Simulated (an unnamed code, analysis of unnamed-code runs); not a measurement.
# Charge state 0 of O_i (8-fold void) in Al2O3 (R-3c)

How does the lattice of Al2O3 (R-3c) respond to O_i (8-fold void) at charge 0, and which states lie at the filling edge? The model is a cell of 80 host atoms with 1 O put in.

Main program and level: unnamed code; plane-wave PAW DFT, PBE; relaxation and single points of a defect supercell.

## (1) Set-up

The cell holds 81 atoms: 32 Al and 49 O. Its edges and angles: a = 10.361 Å, b = 10.361 Å, c = 10.361 Å, α = 55.3°, β = 55.3°, γ = 55.3°. It derives from Al2O3 (space group R-3c). Nearest the centre at fractional (0.495, 0.496, 0.009): O81 at 0.00 Å, Al63 at 1.94 Å, Al12 at 1.94 Å, O47 at 1.94 Å, O10 at 1.94 Å, O28 at 2.00 Å, O59 at 2.00 Å, O75 at 2.05 Å.

Known beforehand: the electronic dielectric constant, (3.29, 3.29, 3.26), and the static one, (9.66, 9.66, 11.75), from a response run on this crystal (DFPT, PBEsol) at that run's own cell.

The cell's shortest repeat is 9.6 Å.

## (2) Relaxing the atoms, PBE

Each atom starts 0.05 Å or so off its site in a random direction. Forces are taken at the zone centre alone.

The input, q0.relax_smeared/input.yaml:

```yaml
crystal:
  lattice:
    - [4.80788353, 2.77583285, 8.7484142]
    - [-4.80788353, 2.77583285, 8.7484142]
    - [0.0, -5.5516657, 8.7484142]
  atoms:
    - { symbol: Al, position: [0.32394385, 0.32394385, 0.32394385] }
    - { symbol: Al, position: [0.42605615, 0.42605615, 0.42605615] }
    - { symbol: Al, position: [0.07394385, 0.07394385, 0.07394385] }
    - { symbol: Al, position: [0.17605615, 0.17605615, 0.17605615] }
    - { symbol: O, position: [0.22192543, 0.02807457, 0.375] }
    - { symbol: O, position: [0.47192543, 0.125, 0.27807457] }
    - { symbol: O, position: [0.02807457, 0.375, 0.22192543] }
    - { symbol: O, position: [0.375, 0.22192543, 0.02807457] }
    - { symbol: O, position: [0.125, 0.27807457, 0.47192543] }
    - { symbol: O, position: [0.27807457, 0.47192543, 0.125] }
    - { symbol: Al, position: [0.32394385, 0.32394385, 0.82394385] }
    - { symbol: Al, position: [0.42605615, 0.42605615, 0.92605615] }
    - { symbol: Al, position: [0.07394385, 0.07394385, 0.57394385] }
    - { symbol: Al, position: [0.17605615, 0.17605615, 0.67605615] }
    - { symbol: O, position: [0.22192543, 0.02807457, 0.875] }
    - { symbol: O, position: [0.47192543, 0.125, 0.77807457] }
    - { symbol: O, position: [0.02807457, 0.375, 0.72192543] }
    - { symbol: O, position: [0.375, 0.22192543, 0.52807457] }
    - { symbol: O, position: [0.125, 0.27807457, 0.97192543] }
    - { symbol: O, position: [0.27807457, 0.47192543, 0.625] }
    - { symbol: Al, position: [0.32394385, 0.82394385, 0.32394385] }
    - { symbol: Al, position: [0.42605615, 0.92605615, 0.42605615] }
    - { symbol: Al, position: [0.07394385, 0.57394385, 0.07394385] }
    - { symbol: Al, position: [0.17605615, 0.67605615, 0.17605615] }
    - { symbol: O, position: [0.22192543, 0.52807457, 0.375] }
    - { symbol: O, position: [0.47192543, 0.625, 0.27807457] }
    - { symbol: O, position: [0.02807457, 0.875, 0.22192543] }
    - { symbol: O, position: [0.375, 0.72192543, 0.02807457] }
    - { symbol: O, position: [0.125, 0.77807457, 0.47192543] }
    - { symbol: O, position: [0.27807457, 0.97192543, 0.125] }
    - { symbol: Al, position: [0.32394385, 0.82394385, 0.82394385] }
    - { symbol: Al, position: [0.42605615, 0.92605615, 0.92605615] }
    - { symbol: Al, position: [0.07394385, 0.57394385, 0.57394385] }
    - { symbol: Al, position: [0.17605615, 0.67605615, 0.67605615] }
    - { symbol: O, position: [0.22192543, 0.52807457, 0.875] }
    - { symbol: O, position: [0.47192543, 0.625, 0.77807457] }
    - { symbol: O, position: [0.02807457, 0.875, 0.72192543] }
    - { symbol: O, position: [0.375, 0.72192543, 0.52807457] }
    - { symbol: O, position: [0.125, 0.77807457, 0.97192543] }
    - { symbol: O, position: [0.27807457, 0.97192543, 0.625] }
    - { symbol: Al, position: [0.82394385, 0.32394385, 0.32394385] }
    - { symbol: Al, position: [0.92605615, 0.42605615, 0.42605615] }
    - { symbol: Al, position: [0.57394385, 0.07394385, 0.07394385] }
    - { symbol: Al, position: [0.67605615, 0.17605615, 0.17605615] }
    - { symbol: O, position: [0.72192543, 0.02807457, 0.375] }
    - { symbol: O, position: [0.97192543, 0.125, 0.27807457] }
    - { symbol: O, position: [0.52807457, 0.375, 0.22192543] }
    - { symbol: O, position: [0.875, 0.22192543, 0.02807457] }
    - { symbol: O, position: [0.625, 0.27807457, 0.47192543] }
    - { symbol: O, position: [0.77807457, 0.47192543, 0.125] }
    - { symbol: Al, position: [0.82394385, 0.32394385, 0.82394385] }
    - { symbol: Al, position: [0.92605615, 0.42605615, 0.92605615] }
    - { symbol: Al, position: [0.57394385, 0.07394385, 0.57394385] }
    - { symbol: Al, position: [0.67605615, 0.17605615, 0.67605615] }
    - { symbol: O, position: [0.72192543, 0.02807457, 0.875] }
    - { symbol: O, position: [0.97192543, 0.125, 0.77807457] }
    - { symbol: O, position: [0.52807457, 0.375, 0.72192543] }
    - { symbol: O, position: [0.875, 0.22192543, 0.52807457] }
    - { symbol: O, position: [0.625, 0.27807457, 0.97192543] }
    - { symbol: O, position: [0.77807457, 0.47192543, 0.625] }
    - { symbol: Al, position: [0.82394385, 0.82394385, 0.32394385] }
    - { symbol: Al, position: [0.92605615, 0.92605615, 0.42605615] }
    - { symbol: Al, position: [0.57394385, 0.57394385, 0.07394385] }
    - { symbol: Al, position: [0.67605615, 0.67605615, 0.17605615] }
    - { symbol: O, position: [0.72192543, 0.52807457, 0.375] }
    - { symbol: O, position: [0.97192543, 0.625, 0.27807457] }
    - { symbol: O, position: [0.52807457, 0.875, 0.22192543] }
    - { symbol: O, position: [0.875, 0.72192543, 0.02807457] }
    - { symbol: O, position: [0.625, 0.77807457, 0.47192543] }
    - { symbol: O, position: [0.77807457, 0.97192543, 0.125] }
    - { symbol: Al, position: [0.82394385, 0.82394385, 0.82394385] }
    - { symbol: Al, position: [0.92605615, 0.92605615, 0.92605615] }
    - { symbol: Al, position: [0.57394385, 0.57394385, 0.57394385] }
    - { symbol: Al, position: [0.67605615, 0.67605615, 0.67605615] }
    - { symbol: O, position: [0.72192543, 0.52807457, 0.875] }
    - { symbol: O, position: [0.97192543, 0.625, 0.77807457] }
    - { symbol: O, position: [0.52807457, 0.875, 0.72192543] }
    - { symbol: O, position: [0.875, 0.72192543, 0.52807457] }
    - { symbol: O, position: [0.625, 0.77807457, 0.97192543] }
    - { symbol: O, position: [0.77807457, 0.97192543, 0.625] }
    - { symbol: O, position: [0.494839, 0.495925, 0.009237] }
  host:
    repeats: [2, 2, 2]
    atoms:
      - { symbol: Al, position: [0.64788771, 0.64788771, 0.64788771] }
      - { symbol: Al, position: [0.85211229, 0.85211229, 0.85211229] }
      # ... 8 more atoms of the perfect host
basis:
  ecutwfc: 420
  xc_grid: 2
hamiltonian:
  xc: pbe
  pseudopotentials: { kind: paw, paw: { folder: soft_1 } }
kpoints:
  mp_grid: { grid: [1, 1, 1] }
scf:
  occupations: { method: fermi_dirac, width: 0.01 }
  max_iter: 60
output:
  forces: true
  charged_corrections:
    epsilon: [3.29, 3.29, 3.26]
    static_epsilon: [9.66, 9.66, 11.75]
    defect_position: [0.494839, 0.495925, 0.009237]
relax:
  f_tol: 0.01
  max_steps: 80
  random_displacement: { amplitude: 0.05, seed: 7955 }
checkpoint:
  write: "../q0.relax_smeared.run"
  compress: false
  write_wavefunctions: true
  write_every: 100000
```

Launch:

```
$ dft run input.yaml --threads 4 --pin off --max-ram 7536MiB --backend cpu --events-out ev --progress --plain --runs-dir out
```

Numbers of over 12 decimals in the logs are rounded to 6 here.

The log of the run:

```text
[... repeated set-up lines and file paths are left out, and long positions are rounded to six places ...]
Engine: dft, aarch64-unknown-linux-gnu
Pseudopotentials: kind: paw
Pseudopotential: Al, paw, valence charge 3, recommended cutoff 420 eV (normal), soft_1/Al.paw
Pseudopotential: O, paw, valence charge 6, recommended cutoff 420 eV (normal), soft_1/O.paw
Functional definition: PBE
  parameter kappa = 0.804
  parameter beta = 0.066725
  exchange = pbe_x(kappa = kappa, mu = beta*pi^2/3)
  correlation = pbe_c(beta = beta)
Crystal: 81 atoms, lattice volume = 700.532 Å³
Basis set: ecut = 420 eV, 13721 PW (Γ), exchange–correlation on 144×144×144 points (8 copies of the dense FFT grid, shifted against one another)
Bands: 276, of which v1, the nominal top of the filled ones, is band 195 counted from 1 (194 counted from 0)
Symmetry: 1 space group operations
k-points: 1
Non-local potential: Al, projectors of the file, l = 0: 2, l = 1: 2, l = 2: 1
Non-local potential: O, projectors of the file, l = 0: 2, l = 1: 2, l = 2: 1
PAW form: soft (Blöchl's): semilocal exchange-correlation on the pseudo side does not see the compensation charge
PAW one-centre angular grid: Al, 110 points (default); XC on 64 Gauss nodes
PAW one-centre angular grid: O, 110 points (default); XC on 64 Gauss nodes
Initial density: superposition of atomic densities (chi_scale 0.1, normalization cell, long waves kept (reshape's long-wave potential 0.18 eV rms))
Initial wavefunctions: pseudopotential atomic-orbital guess
Functional: x = pbe(κ = 0.804, μ = 0.219515), c = pbe(β = 0.066725)
SCF iter   1: F=—  HF=-45141.790208 eV  |F-HF|=—  |Δ(HF+E_count)|=         —  Δρ=1.32e-1  dr2=1.12e2  ethr=3.10e-3  ⟨swp⟩=6.0  Hψ=1171  notcnv=0  defer=40
preconditioner: auto → Resta (q_TF=auto, 2.475 Å⁻¹)  ε∞=3.4  [insulator: Δε(μ)=0.238 eV  Ē_g=18.009 eV  σ=0.010 eV  W_gap=1.00  n_scr=174 (ndim 8)  ℏωp=27.7 eV  f_vac=0.000  D(μ)=0.00/eV (n_scr^D=0)  ε∞_Penn≈3.4]
SCF iter   2: F=—  HF=-45115.738952 eV  |F-HF|=—  |Δ(HF+E_count)|=    2.61e1  Δρ=5.86e-2  dr2=1.78e1  ethr=3.10e-3  ⟨swp⟩=2.0  Hψ=517  notcnv=0  defer=76
SCF iter   3: F=—  HF=-45113.115561 eV  |F-HF|=—  |Δ(HF+E_count)|=    2.62e0  Δρ=4.37e-2  dr2=4.54e0  ethr=3.10e-3  ⟨swp⟩=2.0  Hψ=470  notcnv=0  defer=76
SCF iter   4: F=—  HF=-45112.301536 eV  |F-HF|=—  |Δ(HF+E_count)|=   8.14e-1  Δρ=2.57e-2  dr2=1.53e0  ethr=1.17e-3  ⟨swp⟩=2.0  Hψ=466  notcnv=0  defer=76
SCF iter   5: F=—  HF=-45112.811954 eV  |F-HF|=—  |Δ(HF+E_count)|=   5.10e-1  Δρ=4.25e-2  dr2=3.77e0  ethr=3.91e-4  ⟨swp⟩=3.0  Hψ=399  notcnv=0  defer=77  recentre
SCF iter   6: F=—  HF=-45112.107777 eV  |F-HF|=—  |Δ(HF+E_count)|=   7.04e-1  Δρ=1.35e-2  dr2=4.69e-1  ethr=3.91e-4  ⟨swp⟩=2.0  Hψ=398  notcnv=0  defer=77
SCF iter   7: F=—  HF=-45112.121889 eV  |F-HF|=—  |Δ(HF+E_count)|=   1.41e-2  Δρ=1.98e-2  dr2=8.20e-1  ethr=1.20e-4  ⟨swp⟩=3.0  Hψ=323  notcnv=0  defer=76
SCF iter   8: F=—  HF=-45112.111014 eV  |F-HF|=—  |Δ(HF+E_count)|=   1.09e-2  Δρ=1.19e-2  dr2=3.96e-1  ethr=1.20e-4  ⟨swp⟩=1.0  Hψ=200  notcnv=0  defer=76
SCF iter   9: F=—  HF=-45112.177703 eV  |F-HF|=—  |Δ(HF+E_count)|=   6.67e-2  Δρ=2.88e-2  dr2=1.69e0  ethr=1.02e-4  ⟨swp⟩=1.0  Hψ=200  notcnv=0  defer=76  recentre
SCF iter  10: F=—  HF=-45112.108496 eV  |F-HF|=—  |Δ(HF+E_count)|=   6.92e-2  Δρ=8.42e-3  dr2=1.74e-1  ethr=1.02e-4  ⟨swp⟩=1.0  Hψ=200  notcnv=0  defer=76
SCF iter  11: F=—  HF=-45112.108725 eV  |F-HF|=—  |Δ(HF+E_count)|=   2.30e-4  Δρ=7.95e-3  dr2=1.27e-1  ethr=4.45e-5  ⟨swp⟩=1.0  Hψ=200  notcnv=0  defer=76
SCF iter  12: F=—  HF=-45112.108614 eV  |F-HF|=—  |Δ(HF+E_count)|=   1.11e-4  Δρ=6.91e-3  dr2=9.93e-2  ethr=3.27e-5  ⟨swp⟩=1.0  Hψ=200  notcnv=0  defer=76
SCF iter  13: F=—  HF=-45112.106766 eV  |F-HF|=—  |Δ(HF+E_count)|=   1.85e-3  Δρ=3.65e-3  dr2=2.84e-2  ethr=2.55e-5  ⟨swp⟩=1.0  Hψ=200  notcnv=0  defer=76
SCF iter  14: F=—  HF=-45112.106124 eV  |F-HF|=—  |Δ(HF+E_count)|=   6.42e-4  Δρ=3.29e-4  dr2=3.97e-4  ethr=7.27e-6  ⟨swp⟩=1.0  Hψ=200  notcnv=0  defer=76
SCF iter  15: F=—  HF=-45112.106675 eV  |F-HF|=—  |Δ(HF+E_count)|=   5.51e-4  Δρ=3.12e-4  dr2=3.49e-4  ethr=1.02e-7  ⟨swp⟩=1.0  Hψ=200  notcnv=0  defer=76
SCF iter  16: F=—  HF=-45112.106671 eV  |F-HF|=—  |Δ(HF+E_count)|=   3.78e-6  Δρ=1.92e-4  dr2=1.05e-4  ethr=8.95e-8  ⟨swp⟩=1.0  Hψ=200  notcnv=0  defer=76
SCF iter  17: F=—  HF=-45112.106669 eV  |F-HF|=—  |Δ(HF+E_count)|=   2.35e-6  Δρ=4.16e-5  dr2=9.56e-6  ethr=2.69e-8  ⟨swp⟩=1.0  Hψ=200  notcnv=0  defer=76
SCF iter  18: F=-45112.106668 eV  HF=-45112.106669 eV  |F-HF|=9.34e-7  |Δ(HF+E_count)|=   5.10e-7  Δρ=1.86e-5  dr2=1.32e-6  ethr=6.41e-10  ⟨swp⟩=2.0  Hψ=677  notcnv=0
SCF 1 converged in 18 iterations: F = -45112.106668 eV  dr2 = 1.32e-6
  greatest PAW one-centre occupation: 0.903 electrons in one spin orbital (limit 2), on the O atom at site 80 (counted from 0), in its partial waves of l = 0
relax step   1: F+E_penalty+E_count = -45112.10666758 eV  Δ(F+E_penalty+E_count) = +0.000e0 eV  max|allowed force component| = 3.984e0 eV/Å  Δτ_max = 0.0000 Å  (18 SCF iters, dr2 threshold 2.50e-6 eV, accepted)
[... the SCF cycles and remarks between the steps are left out from here to the last step ...]
relax step   2: F+E_penalty+E_count = -45114.66318169 eV  Δ(F+E_penalty+E_count) = -2.557e0 eV  max|allowed force component| = 1.587e0 eV/Å  Δτ_max = 0.1301 Å  (15 SCF iters, dr2 threshold 1.00e-4 eV, accepted)
relax step   3: F+E_penalty+E_count = -45115.44624832 eV  Δ(F+E_penalty+E_count) = -7.831e-1 eV  max|allowed force component| = 9.818e-1 eV/Å  Δτ_max = 0.1310 Å  (14 SCF iters, dr2 threshold 1.00e-4 eV, accepted)
relax step   4: F+E_penalty+E_count = -45115.57463421 eV  Δ(F+E_penalty+E_count) = -1.284e-1 eV  max|allowed force component| = 9.768e-2 eV/Å  Δτ_max = 0.0678 Å  (14 SCF iters, dr2 threshold 1.00e-4 eV, accepted)
relax step   5: F+E_penalty+E_count = -45115.59272495 eV  Δ(F+E_penalty+E_count) = -1.809e-2 eV  max|allowed force component| = 1.895e-1 eV/Å  Δτ_max = 0.0569 Å  (16 SCF iters, dr2 threshold 5.96e-7 eV, accepted)
relax step   6: F+E_penalty+E_count = -45115.72351381 eV  Δ(F+E_penalty+E_count) = -1.308e-1 eV  max|allowed force component| = 8.870e-1 eV/Å  Δτ_max = 0.1762 Å  (6 SCF iters, dr2 threshold 2.24e-6 eV, accepted)
relax step   7: F+E_penalty+E_count = -45115.82864308 eV  Δ(F+E_penalty+E_count) = -1.051e-1 eV  max|allowed force component| = 3.826e-1 eV/Å  Δτ_max = 0.0307 Å  (6 SCF iters, dr2 threshold 1.00e-4 eV, accepted)
relax step   8: F+E_penalty+E_count = -45115.62575237 eV  Δ(F+E_penalty+E_count) = +2.029e-1 eV  max|allowed force component| = 1.168e0 eV/Å  Δτ_max = 0.1578 Å  (6 SCF iters, dr2 threshold 2.72e-5 eV, rejected (line search))
relax step   9: F+E_penalty+E_count = -45115.87520742 eV  Δ(F+E_penalty+E_count) = -4.656e-2 eV  max|allowed force component| = 3.595e-1 eV/Å  Δτ_max = 0.0385 Å  (7 SCF iters, accepted)
relax step  10: F+E_penalty+E_count = -45115.95855440 eV  Δ(F+E_penalty+E_count) = -8.335e-2 eV  max|allowed force component| = 9.107e-1 eV/Å  Δτ_max = 0.1000 Å  (6 SCF iters, dr2 threshold 2.41e-5 eV, accepted)
relax step  11: F+E_penalty+E_count = -45116.08207017 eV  Δ(F+E_penalty+E_count) = -1.235e-1 eV  max|allowed force component| = 1.220e0 eV/Å  Δτ_max = 0.0674 Å  (6 SCF iters, dr2 threshold 1.00e-4 eV, accepted)
relax step  12: F+E_penalty+E_count = -45116.51472230 eV  Δ(F+E_penalty+E_count) = -4.327e-1 eV  max|allowed force component| = 1.427e0 eV/Å  Δτ_max = 0.1966 Å  (6 SCF iters, dr2 threshold 1.00e-4 eV, accepted)
relax step  13: F+E_penalty+E_count = -45116.80570571 eV  Δ(F+E_penalty+E_count) = -2.910e-1 eV  max|allowed force component| = 2.661e0 eV/Å  Δτ_max = 0.1950 Å  (6 SCF iters, dr2 threshold 1.00e-4 eV, accepted)
relax step  14: F+E_penalty+E_count = -45117.34755140 eV  Δ(F+E_penalty+E_count) = -5.418e-1 eV  max|allowed force component| = 8.060e-1 eV/Å  Δτ_max = 0.2000 Å  (6 SCF iters, dr2 threshold 1.00e-4 eV, accepted)
relax step  15: F+E_penalty+E_count = -45117.62671235 eV  Δ(F+E_penalty+E_count) = -2.792e-1 eV  max|allowed force component| = 3.252e-1 eV/Å  Δτ_max = 0.2000 Å  (6 SCF iters, dr2 threshold 5.96e-5 eV, accepted)
relax step  16: F+E_penalty+E_count = -45117.68879320 eV  Δ(F+E_penalty+E_count) = -6.208e-2 eV  max|allowed force component| = 3.487e-1 eV/Å  Δτ_max = 0.2000 Å  (6 SCF iters, dr2 threshold 9.70e-6 eV, accepted)
relax step  17: F+E_penalty+E_count = -45117.76310563 eV  Δ(F+E_penalty+E_count) = -7.431e-2 eV  max|allowed force component| = 7.584e-1 eV/Å  Δτ_max = 0.2000 Å  (6 SCF iters, dr2 threshold 1.98e-5 eV, accepted)
relax step  18: F+E_penalty+E_count = -45117.81053674 eV  Δ(F+E_penalty+E_count) = -4.743e-2 eV  max|allowed force component| = 1.562e0 eV/Å  Δτ_max = 0.1952 Å  (6 SCF iters, dr2 threshold 1.00e-4 eV, accepted)
relax step  19: F+E_penalty+E_count = -45118.02528367 eV  Δ(F+E_penalty+E_count) = -2.147e-1 eV  max|allowed force component| = 3.655e-1 eV/Å  Δτ_max = 0.1621 Å  (6 SCF iters, dr2 threshold 1.00e-4 eV, accepted)
relax step  20: F+E_penalty+E_count = -45118.04296999 eV  Δ(F+E_penalty+E_count) = -1.769e-2 eV  max|allowed force component| = 3.923e-2 eV/Å  Δτ_max = 0.0418 Å  (6 SCF iters, dr2 threshold 8.35e-6 eV, accepted)
relax step  21: F+E_penalty+E_count = -45118.04349614 eV  Δ(F+E_penalty+E_count) = -5.261e-4 eV  max|allowed force component| = 1.862e-2 eV/Å  Δτ_max = 0.0072 Å  (6 SCF iters, accepted)
SCF iter   1: F=—  HF=-45118.043014 eV  |F-HF|=—  |Δ(HF+E_count)|=         —  Δρ=1.95e-4  dr2=7.59e-5  ethr=1.42e-7  ⟨swp⟩=4.0  Hψ=649  notcnv=0  defer=76
SCF iter   2: F=—  HF=-45118.043541 eV  |F-HF|=—  |Δ(HF+E_count)|=   5.27e-4  Δρ=9.13e-5  dr2=1.63e-5  ethr=1.95e-8  ⟨swp⟩=2.0  Hψ=513  notcnv=0  defer=76
SCF iter   3: F=—  HF=-45118.043539 eV  |F-HF|=—  |Δ(HF+E_count)|=   1.59e-6  Δρ=1.00e-5  dr2=4.22e-7  ethr=4.18e-9  ⟨swp⟩=2.0  Hψ=394  notcnv=0  defer=76
iter 4 did not close the SCF: its close was put off for the readings that it lacked (scf_convergence_deferred on its scf_iter line)
SCF iter   4: F=-45118.043539 eV  HF=-45118.043539 eV  |F-HF|=1.42e-8  |Δ(HF+E_count)|=   2.05e-8  Δρ=1.94e-6  dr2=2.88e-8  ethr=1.08e-10  ⟨swp⟩=2.0  Hψ=394  notcnv=0  defer=76
iter 5 did not close the SCF: its close was put off for the readings that it lacked (scf_convergence_deferred on its scf_iter line)
SCF iter   5: F=-45118.043539 eV  HF=-45118.043539 eV  |F-HF|=1.41e-9  |Δ(HF+E_count)|=   4.75e-9  Δρ=5.54e-7  dr2=2.67e-9  ethr=7.38e-12  ⟨swp⟩=2.0  Hψ=394  notcnv=0  defer=76
SCF iter   6: F=-45118.043539 eV  HF=-45118.043539 eV  |F-HF|=3.64e-11  |Δ(HF+E_count)|=  3.64e-10  Δρ=1.33e-7  dr2=9.77e-11  ethr=1.00e-12  ⟨swp⟩=1.0  Hψ=674  notcnv=0
SCF 22 converged in 6 iterations: F = -45118.043539 eV  dr2 = 9.77e-11
relax step  22: F+E_penalty+E_count = -45118.04353893 eV  Δ(F+E_penalty+E_count) = -4.280e-5 eV  max|allowed force component| = 1.392e-3 eV/Å  Δτ_max = 0.0018 Å  (6 SCF iters, accepted)
NSCF: frozen V_eff on 1 k-points
the band table was solved once a step of the walk had ended and its energy, with any forces and stress, was formed, with the checks that follow a solve (1281 applications of the Hamiltonian). They found nothing against the state; [...]
SCF converged after 6 iterations
Free energy (F): -45118.043539 eV
Harris-Foulkes:  -45118.043539 eV  (|F-HF|=3.64e-11)
Internal energy: -45118.043539 eV  (E = F + TS)
E sigma→0 (E₀):  -45118.043539 eV
Fermi energy:    10.503941 eV
--- Per-component energies (eV) ---
  E_band       = 453.243375
  E_kinetic    = 9275.019851
  E_local      = -16231.492993  (includes V_loc(G=0)·N_el)
  E_nonlocal   = 2856.545769
  E_hartree    = 6175.846195
  E_xc         = -4801.379361
  E_vxc        = -5529.709495  (∫ρ·V_xc dr)
  E_paw        = -23020.862281  (= ΣΔE_a)
  E_vpaw       = -2268.851075  (= ΣTr[D̂ρ^β])
  E_aug_tail   = 0.038703  (compensation charges beyond the density's cutoff)
  E_ewald      = -19371.759422
  E_smearing   = -0.000000  (= −TS)
  E_closure    = -0.000000  (closes the sum)
  Σ components = -45118.043539   (vs F -45118.043539, Δ=0.00e0)
--- Forces (eV/Å), atoms counted from 1 ---
  atom   1  Al     0.00020224     0.00067727     0.00007046
  atom   2  Al    -0.00055793     0.00021382    -0.00074791
  [... 7 atoms left out ...]
  atom  10  O      0.00006136    -0.00005687    -0.00021673
  [... 1 atom left out ...]
  atom  12  Al    -0.00044658    -0.00045494     0.00139168
  [... 15 atoms left out ...]
  atom  28  O     -0.00052046     0.00037591     0.00029590
  [... 7 atoms left out ...]
  atom  36  O     -0.00007992     0.00045711    -0.00028679
  [... 10 atoms left out ...]
  atom  47  O     -0.00108968    -0.00005199    -0.00039248
  [... 11 atoms left out ...]
  atom  59  O      0.00017369     0.00008824    -0.00053269
  [... 3 atoms left out ...]
  atom  63  Al    -0.00013284     0.00053088     0.00000503
  [... 11 atoms left out ...]
  atom  75  O      0.00016665     0.00040781    -0.00015880
  [... 5 atoms left out ...]
  atom  81  O      0.00075608    -0.00133405     0.00048016
  max |Σ_I F_I| component: 2.48e-6 eV/Å
--- Band table (eV) ---
  k-point 0: bands = ["-14.0280", "-11.4844", "-10.6276", "-10.5824", [... 268 left out ...] "20.3742", "20.4018", "20.4531", "20.4823"]
--- Relaxed structure (22 steps of the walk, 21 accepted, 0 SCFs on fresh bases) ---
  F+E_penalty+E_count = -45118.04353893 eV   max|allowed force component| = 1.392e-3 eV/Å
  atoms:
    - { symbol: Al, position: [0.312896, 0.328812, 0.320362] }
    - { symbol: Al, position: [0.426111, 0.424420, 0.433575] }
    [... 7 atoms left out ...]
    - { symbol: O, position: [0.265042, 0.475922, 0.121188] }
    [... 1 atom left out ...]
    - { symbol: Al, position: [0.424928, 0.426747, 0.924276] }
    [... 15 atoms left out ...]
    - { symbol: O, position: [0.367813, 0.735288, 0.021872] }
    [... 7 atoms left out ...]
    - { symbol: O, position: [0.469528, 0.626323, 0.778661] }
    [... 10 atoms left out ...]
    - { symbol: O, position: [0.589995, 0.327718, 0.260058] }
    [... 11 atoms left out ...]
    - { symbol: O, position: [0.628410, 0.272671, 0.965339] }
    [... 3 atoms left out ...]
    - { symbol: Al, position: [0.570747, 0.591129, 0.061385] }
    [... 11 atoms left out ...]
    - { symbol: O, position: [0.722806, 0.531937, 0.870902] }
    [... 5 atoms left out ...]
    - { symbol: O, position: [0.486432, 0.425504, 0.156469] }
```

The job ended after 2 min (4 threads of Arm Neoverse V1, shared host; peak memory 0.95 GiB; 7.3 min of CPU time).

[end of part 1 of 2]

[Logs are printed without paths, hosts, clocks, repeated set-up lines and the standing remarks that a program may print on its own settings, such as how far it seeks lower states.]

[Hosts, paths, dates, database ids (printed as entryN), source tags and the programs' standing remarks are cut or masked in the printed files.]

[A defect's name tells the site on which it was built; relaxed atoms can leave that site.]

[For some hosts the program warned that the k-mesh of the response run may be too coarse for force constants and the static dielectric constant; such warnings are not shown here.]
